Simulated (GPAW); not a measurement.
# A GW run on Cs2InAgCl6 (Fm-3m) in GPAW, with inputs changed

A base run on Cs2InAgCl6 (Fm-3m), then changed inputs.

Main program and level: GPAW 26.7.0; LDA and many-body steps on it, plane waves.

## (1) The starting structure

It takes space group Fm-3m (No. 225, cubic). The conventional cell has a = 10.469 Å, b = 10.469 Å, c = 10.469 Å, α = 90.00°, β = 90.00°, γ = 90.00°. Cs has 12 Cl at 3.70 Å nearest. Nearest to In lie 6 Cl at 2.51 Å. Ag has 6 Cl at 2.72 Å nearest. Nearest to Cl lie 1 In at 2.51 Å and 1 Ag at 2.72 Å and 4 Cs at 3.70 Å. Farther neighbours and most contacts between anions are not listed.

Coordinates:

```
Cs In Ag Cl
1.0
     0.00000    5.23450    5.23450
     5.23450    0.00000    5.23450
     5.23450    5.23450    0.00000
Cs In Ag Cl
2 1 1 6
Direct
  0.25000 0.25000 0.25000
  0.75000 0.75000 0.75000
  0.00000 0.00000 0.00000
  0.50000 0.50000 0.50000
  0.76021 0.23979 0.23979
  0.23979 0.76021 0.23979
  0.23979 0.76021 0.76021
  0.76021 0.23979 0.76021
  0.23979 0.23979 0.76021
  0.76021 0.76021 0.23979
```

The cell and positions come from the Crystallography Open Database and are kept as given unless a step says otherwise. Spin-orbit coupling is left out unless a step names it.

## (2) Base

This step: GPAW 26.7.0; G0W0 on LDA, plane waves, PAW.

G0W0 replaces the xc potential by the self-energy, built once from these orbitals. Only a window of levels is corrected, while the sums run over the empty bands that the input names.

File run.py:

```python
import json
import numpy as np
from gpaw.mpi import world
from gpaw.response.g0w0 import G0W0

gw = G0W0('full.gpw',
    filename='gw',
    kpts=[0],
    bands=(43, 47),
    ecut=39,
    nbands=158,
    integrate_gamma='WS',
    ppa=True)
gw.calculate()
res = {mode: {k: v for k, v in r.items() if k != 'sigma_eskwn'}
       for mode, r in gw.all_results.items()}

if world.rank == 0:
    with open('result.json', 'w') as f:
        json.dump(res, f, default=lambda x: x.tolist())
```

The run is started by

```sh
> mpirun -n 4 gpaw python run.py
```

Numbers of over 12 decimals in the logs are rounded to 6 here.

Log:

```text
Using integrator: PointIntegrator
FrequencyGridDescriptor(from 0.000+0.000j to 0.000+27.211j eV, 2 points)
Nonperiodic BCs:  [False False False]
Using integrator: PointIntegrator
FrequencyGridDescriptor(from 0.000+0.000j to 0.000+27.211j eV, 2 points)
Nonperiodic BCs:  [False False False]
  ___  _ _ _
 |   || | | |
 | | || | | |
 |__ ||_____|
 |___|

BZ k-points: Symmetries present (total): 48

  [... matrices ...]
8 k-points: 2 x 2 x 2 Monkhorst-Pack grid + [1/4,1/4,1/4]
3 k-points in the irreducible part of the Brillouin zone
       k-points in crystal coordinates                weights
   0:     0.00000000    0.00000000    0.00000000          1/8
   1:     0.50000000    0.50000000    0.00000000          3/8
   2:     0.50000000    0.50000000    0.50000000          4/8

Distributing spins, k-points and bands (1 x 1 x 4) over 4 processes
Number of blocks: 1

Quasi particle states:
k-points (IBZ indices): [0]
Band range: (43, 47)
  [... matrices ...]
Computational parameters:
Plane wave cut-off: 39 eV
Number of bands: 158
Coulomb cutoff: None
Broadening: 0.1 eV

fxc modes: GW
Kernel: RPA
Using Godby-Needs plasmon-pole approximation:
  Fitting energy: i*E0, E0 = 1.000 Hartree
Summing all q:

Calculating screened Coulomb potential
No Coulomb truncation
FrequencyGridDescriptor(from 0.000+0.000j to 0.000+27.211j eV, 2 points)
Removing empty qpoint cache files...

Calculating chi0 body with:
    Ground state adapter containing:
    Number of spins: 1
    Number of kpoints: 8
    Number of irreducible kpoints: 3
    Number of completely occupied states: 45
    Number of partially occupied states: 45
    Occupied states memory: 43.9453125 M / cpu

    Linear response parametrization:
    q_c: [0.0, 0.0, 0.0]
    Number of frequency points: 2
    Planewave cutoff: 39.0
    Number of bands: 158
    Number of planewaves: 169
    Broadening (eta): 1e-06
    comm.size: 4
    kncomm.size: 4
    blockcomm.size: 1

    Memory estimate of potentially large arrays:
        chi0_wGG: 0.871613 M / cpu
Integrating chi0 body.

Symmetries of q_c:
    Direct symmetries (Uq -> q): 48
    Indirect symmetries (TUq -> q): 0
In total 48 allowed symmetries.

  [... matrices ...]
3 groups of equivalent kpoints. 62.5% reduction.

Integral kind: response function
Integrating chi0 head and wings.

Symmetries of q_c:
    Direct symmetries (Uq -> q): 48
    Indirect symmetries (TUq -> q): 0
In total 48 allowed symmetries.

  [... matrices ...]
3 groups of equivalent kpoints. 62.5% reduction.

Integral kind: response function wings

Calculating chi0 body with:
    Ground state adapter containing:
    Number of spins: 1
    Number of kpoints: 8
    Number of irreducible kpoints: 3
    Number of completely occupied states: 45
    Number of partially occupied states: 45
    Occupied states memory: 43.9453125 M / cpu

    Linear response parametrization:
[... the further q-points ...]

Results:
f:      Occupation numbers
eps:     KS-eigenvalues [eV]
vxc:     KS vxc [eV]
exx:     Exact exchange [eV]
sigma:   Self-energies [eV]
dsigma:  Self-energy derivatives
Z:       Renormalization factors
qp:      QP-energies [eV]

k-point 0 (0): (0.000, 0.000, 0.000)                GW
band       f     eps     vxc     exx   sigma  dsigma       Z      qp
                                                                   GW
  43   1.000   2.448 -24.313 -28.563   3.749  -0.254   0.798   2.048
  44   1.000   2.448 -24.313 -28.563   3.749  -0.254   0.798   2.049
  45   0.000   3.338 -14.828 -10.155  -2.523  -0.202   0.832   5.126
  46   0.000   7.310  -9.434  -4.767  -3.123  -0.167   0.857   8.633
```

It took 27 s on 4 MPI ranks of Intel Xeon Platinum 8559C (Emerald Rapids), shared host; peak memory 3 GiB.

This step gave:

| Item | Value |
| --- | --- |
| G0W0 gap on the points computed | 3.078 eV |
| least direct G0W0 gap on the computed points | 3.078 eV |
| Z at the valence top | 0.7977 |
| Z at the conduction bottom | 0.8317 |
| starting gap on the mesh | 0.8904 eV |
| k of the valence top | 0, 0, 0 |
| k of the conduction bottom | 0, 0, 0 |

The gap on the mesh goes from 0.89 eV to 3.08 eV, a correction of +2.19 eV.

## (3) Response cutoff of 2 eV

run.py: that of step 2 with these lines changed.

```diff
@@ -9,4 +9,4 @@
     bands=(43, 47),
-    ecut=39,
-    nbands=158,
+    ecut=2,
+    nbands=65,
     integrate_gamma='WS',
```

The run is started by

```sh
> mpirun -n 4 gpaw python run.py
```

Log:

```text
Using integrator: PointIntegrator
FrequencyGridDescriptor(from 0.000+0.000j to 0.000+27.211j eV, 2 points)
Nonperiodic BCs:  [False False False]
Using integrator: PointIntegrator
FrequencyGridDescriptor(from 0.000+0.000j to 0.000+27.211j eV, 2 points)
Nonperiodic BCs:  [False False False]
  ___  _ _ _
 |   || | | |
 | | || | | |
 |__ ||_____|
 |___|

BZ k-points: Symmetries present (total): 48

  [... matrices ...]
8 k-points: 2 x 2 x 2 Monkhorst-Pack grid + [1/4,1/4,1/4]
3 k-points in the irreducible part of the Brillouin zone
       k-points in crystal coordinates                weights
   0:     0.00000000    0.00000000    0.00000000          1/8
   1:     0.50000000    0.50000000    0.00000000          3/8
   2:     0.50000000    0.50000000    0.50000000          4/8

Distributing spins, k-points and bands (1 x 1 x 4) over 4 processes
Number of blocks: 1

Quasi particle states:
k-points (IBZ indices): [0]
Band range: (43, 47)
  [... matrices ...]
Computational parameters:
Plane wave cut-off: 2 eV
Number of bands: 65
Coulomb cutoff: None
Broadening: 0.1 eV

fxc modes: GW
Kernel: RPA
Using Godby-Needs plasmon-pole approximation:
  Fitting energy: i*E0, E0 = 1.000 Hartree
Summing all q:

Calculating screened Coulomb potential
No Coulomb truncation
FrequencyGridDescriptor(from 0.000+0.000j to 0.000+27.211j eV, 2 points)
Removing empty qpoint cache files...

Calculating chi0 body with:
    Ground state adapter containing:
    Number of spins: 1
    Number of kpoints: 8
    Number of irreducible kpoints: 3
    Number of completely occupied states: 45
    Number of partially occupied states: 45
    Occupied states memory: 43.9453125 M / cpu

    Linear response parametrization:
    q_c: [0.0, 0.0, 0.0]
    Number of frequency points: 2
    Planewave cutoff: 2.0
    Number of bands: 65
    Number of planewaves: 1
    Broadening (eta): 1e-06
    comm.size: 4
    kncomm.size: 4
    blockcomm.size: 1

    Memory estimate of potentially large arrays:
        chi0_wGG: 3.0517578125e-05 M / cpu
Integrating chi0 body.

Symmetries of q_c:
    Direct symmetries (Uq -> q): 48
    Indirect symmetries (TUq -> q): 0
In total 48 allowed symmetries.

  [... matrices ...]
3 groups of equivalent kpoints. 62.5% reduction.

Integral kind: response function
Integrating chi0 head and wings.

Symmetries of q_c:
    Direct symmetries (Uq -> q): 48
    Indirect symmetries (TUq -> q): 0
In total 48 allowed symmetries.

  [... matrices ...]
3 groups of equivalent kpoints. 62.5% reduction.

Integral kind: response function wings

Calculating chi0 body with:
    Ground state adapter containing:
    Number of spins: 1
    Number of kpoints: 8
    Number of irreducible kpoints: 3
    Number of completely occupied states: 45
    Number of partially occupied states: 45
    Occupied states memory: 43.9453125 M / cpu

    Linear response parametrization:
[... the further q-points ...]

Results:
f:      Occupation numbers
eps:     KS-eigenvalues [eV]
vxc:     KS vxc [eV]
exx:     Exact exchange [eV]
sigma:   Self-energies [eV]
dsigma:  Self-energy derivatives
Z:       Renormalization factors
qp:      QP-energies [eV]

k-point 0 (0): (0.000, 0.000, 0.000)                GW
band       f     eps     vxc     exx   sigma  dsigma       Z      qp
                                                                   GW
  43   1.000   2.448 -24.313 -28.563   1.954  -0.144   0.874   0.442
  44   1.000   2.448 -24.313 -28.563   1.954  -0.144   0.874   0.442
  45   0.000   3.338 -14.828 -10.155  -1.556  -0.133   0.882   6.088
  46   0.000   7.310  -9.434  -4.767  -1.835  -0.133   0.883   9.811
```

The job ended after 12 s (4 MPI ranks; peak memory 2.3 GiB; 47 s of CPU time).

The run ended normally, though the input holds a fault or crude settings.

The fault put into this input: response cutoff of 2 eV. It printed a gap of 5.65 eV, an artefact of the input.

## (4) Side by side

Times are wall times on 4 MPI ranks of Intel Xeon Platinum 8559C (Emerald Rapids), shared host, good to a factor of about two.

```csv
run,mesh,bands,screening cutoff (eV),DFT gap (eV),gap on the mesh (eV),direct (eV),time
base,2×2×2,158,39,0.890,3.078,3.078,27 s
```

## (5) Outcome

| Quantity | Value |
| --- | --- |
| base | 3.078 eV |
| known limits | not at the basis limit; d shell near the gap, gap tends to lie low; no spin-orbit coupling; coarse k mesh |

What this shows: Bands and cutoff are finite, so the gap is not at the basis limit. The miss can reach some tenths of an eV and take either sign; the mesh is an error of its own. These stock PAW sets were not made for GW. In the G0W0 run levels were corrected at 1 k point alone, so a gap called «on the mesh» is the least over those, and an edge elsewhere would be missed. The 2×2×2 mesh is coarse for this cell, which bears on the long-range parts of exchange and screening. Mesh or cutoff lie under what a gap needs, so these runs test behaviour and cost; their gaps are not to be quoted. A d shell, filled or nearly so, lies near the gap. One-shot GW converges very slowly in bands there, not always from below, and on a semilocal start the gap tends to come out low; starts rich in exact exchange can overshoot instead. The many-body steps are scalar-relativistic: spin-orbit coupling is not in them.

[Paths, hosts, dates, memory and timing lines, banners, echoed tables and standing remarks are left out of the program output.]

[Logs are printed without paths, hosts, clocks, repeated set-up lines and the standing remarks that a program may print on its own settings, such as how far it seeks lower states.]

[Runs of the session that timed out or met a known fault of the program may be left out.]

[Hosts, paths, dates, database ids (printed as entryN), source tags and the programs' standing remarks are cut or masked in the printed files.]
